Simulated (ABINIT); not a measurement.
A series of runs on BN (P6_3/mmc).

```xyz
4
Lattice="2.5040 0.0000 0.0000 -1.2520 2.1685 0.0000 0.0000 0.0000 6.6612" Properties=species:S:1:pos:R:3 pbc="T T T"
B     0.0000    1.4457    1.6653
B     1.2520    0.7228    4.9959
N     0.0000    1.4457    4.9959
N     1.2520    0.7228    1.6653
```

The cell and positions come from the Crystallography Open Database and are kept as given unless a step says otherwise.

G0W0 on PBE (6×6×2 mesh, Godby-Needs plasmon pole), bands and screening cutoff raised together. Program: ABINIT 10.8.3.

```tsv
run	1000 / bands	G0W0 gap (eV)
640 bands, screening to 466.9 eV	1.562	5.825
434 bands, screening to 359.2 eV	2.304	5.795
285 bands, screening to 269.4 eV	3.509	5.749
122 bands, screening to 149.7 eV	8.197	5.626
```

Question: Fit the values against 1000 / bands by a straight line and predict the withheld run, 190 bands, screening to 203.5 eV (1000 / bands = 5.263). How good is the prediction?

Least squares: the means are x = 3.893 and y = 5.749 eV; Σ(x − x̄)(y − ȳ) = -0.7796 and Σ(x − x̄)² = 26.63, so the slope is -0.02928.

G0W0: 5.863 −0.0293 x eV, with an r.m.s. residual of 0.007 eV. It predicts 5.709 eV; the run gave 5.683 eV, a miss of −0.026 eV, 13 % of the range of the series. The form holds roughly.

With all rows in place the slope between neighbours lies between -0.04045 and -0.01943, so the series is no line and its intercept is not to be trusted; the two rows nearest to it give 5.888 eV.

Limits: not at the basis limit; coarse k mesh.

Measured cost of this study's runs, whether or not they are used above (ABINIT, PBE, BN, 4 atoms, cutoff 36 Ha), all on 8 MPI ranks of Arm Neoverse V1, shared host:

| run | k-mesh | bands | screening cutoff | frequencies | wall time |
| --- | --- | --- | --- | --- | --- |
| SCF | 9×9×4 | – | – | – | 8 s |
| states at fixed density | 6×6×2 | 934 | – | – | 33 s |
| screening | 6×6×2 | 122 | 5.5 Ha | plasmon pole | 18 s |
| G0W0 self-energy | 6×6×2 | 122 | 5.5 Ha | plasmon pole | 11 s |
| screening | 6×6×2 | 190 | 7.5 Ha | plasmon pole | 32 s |
| G0W0 self-energy | 6×6×2 | 190 | 7.5 Ha | plasmon pole | 28 s |
| screening | 6×6×2 | 285 | 9.9 Ha | plasmon pole | 92 s |
| G0W0 self-energy | 6×6×2 | 285 | 9.9 Ha | plasmon pole | 1.7 min |
| screening | 6×6×2 | 434 | 13.2 Ha | plasmon pole | 4.1 min |
| G0W0 self-energy | 6×6×2 | 434 | 13.2 Ha | plasmon pole | 5.4 min |
| screening | 6×6×2 | 640 | 17.2 Ha | plasmon pole | 13 min |
| G0W0 self-energy | 6×6×2 | 640 | 17.2 Ha | plasmon pole | 18 min |

Each time is that of one step. Some steps read the files of earlier runs, which need not all be listed here.

[Paths, hosts, dates, memory and timing lines, banners, echoed tables and standing remarks are left out of the program output.]

[Logs are printed without paths, hosts, clocks, repeated set-up lines and the standing remarks that a program may print on its own settings, such as how far it seeks lower states.]

[Runs of the session that timed out or met a known fault of the program may be left out.]

[Hosts, paths, dates, database ids (printed as entryN), source tags and the programs' standing remarks are cut or masked in the printed files.]

[G0W0 gaps are taken among the corrected bands and points alone; a level outside them can change the order at an edge.]

[Where the unnamed code stands beside ABINIT at settings called matched, ABINIT's density can come from a denser mesh and the files from another edition; pairs whose starting gaps differed by over 0.03 eV were left out, so agreement reads better than it is.]
